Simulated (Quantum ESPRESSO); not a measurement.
Entries from a set of simulations; values are calculated unless marked as measured.

ZnSe (Stilleite): converging a phonon run. Symmetry: F-43m, No. 216, cubic system. Conventional cell: a = 5.567 Å, b = 5.567 Å, c = 5.567 Å, α = 90.00°, β = 90.00°, γ = 90.00°. Nearest to Zn lie 4 Se at 2.41 Å. Nearest to Se lie 4 Zn at 2.41 Å. Farther neighbours and most contacts between anions are not listed. The calculation used DFT LDA, scalar-relativistic, plane waves, PseudoDojo norm-conserving pseudopotentials in Quantum ESPRESSO 7.5, with cutoff 95 Ry, 8×8×8 k-mesh, fixed occupations, response threshold 1.00e-18, field response on, q point (0, 0, 0) in one of its runs. The space group after relaxation is F-43m. The volume per atom is 21.6 Å³, the gap on the k-mesh is 1.25 eV and the highest optical zone-centre mode (no LO-TO term) is 219.3 cm⁻¹. The highest mode moved by the LO-TO term (probably not converged in the k mesh) is 251.9 cm⁻¹. The mean high-frequency dielectric constant (probably not converged in the k mesh) is 8.35. The largest Born charge in size (third of the trace) (probably not converged in the k mesh) is 2.03 e. The mean static dielectric constant (probably not converged in the k mesh) is 11.0. The imaginary optical modes at the zone centre (no q mesh in this session) are none. The shift between the two tightest values of k divisions is 0 cm⁻¹. The step to the tightest k divisions moves no mode (acoustic ones at Γ apart) by more than 0.05 cm⁻¹, and from k divisions 4 on these modes hold within 1 cm⁻¹ of the tightest run. Over the series in k divisions the highest listed mode runs from 219.2 to 219.3 cm⁻¹ and the CPU time spans a factor of 17. The field response is not converged in its k mesh. ε∞, the Born charges and what follows from them are probably not converged in the k mesh. These are harmonic frequencies at zero temperature: anharmonic shifts and linewidths and thermal expansion are left out.

Measured cost of this study's runs, whether or not they are used above (LDA, ZnSe, 2 atoms), on shared hosts:

| program | run | k-mesh | cutoff | hardware | runs | wall time |
| --- | --- | --- | --- | --- | --- | --- |
| Quantum ESPRESSO's pw.x | SCF | 4×4×4 to 16×16×16 | 95 Ry | 8 MPI ranks of Arm Neoverse V1 | 8 | 3 to 38 s each |
| Quantum ESPRESSO's pw.x | cell relaxation | 8×8×8 | 114 Ry | 8 MPI ranks of Arm Neoverse V1 | 1 | 73 s |
| Quantum ESPRESSO's ph.x | phonons by linear response | 8×8×8 to 16×16×16 | 95 Ry | 8 MPI ranks of Arm Neoverse V1 | 6 | 4.4 to 20 min each |
| Quantum ESPRESSO's dynmat.x | zone-centre modes, IR and Raman | 8×8×8 | 95 Ry | 1 thread of Arm Neoverse V1 | 2 | 0.45 to 0.46 s each |
| Quantum ESPRESSO's ph.x | phonons by linear response (altered settings) | 4×4×4 to 6×6×6 | 95 Ry | 8 MPI ranks of Arm Neoverse V1 | 2 | 71 s to 2.2 min each |

Each time is that of one step. Some steps read the files of earlier runs, which need not all be listed here.

[Hosts, paths, dates, database ids (printed as entryN), source tags and the programs' standing remarks are cut or masked in the printed files.]
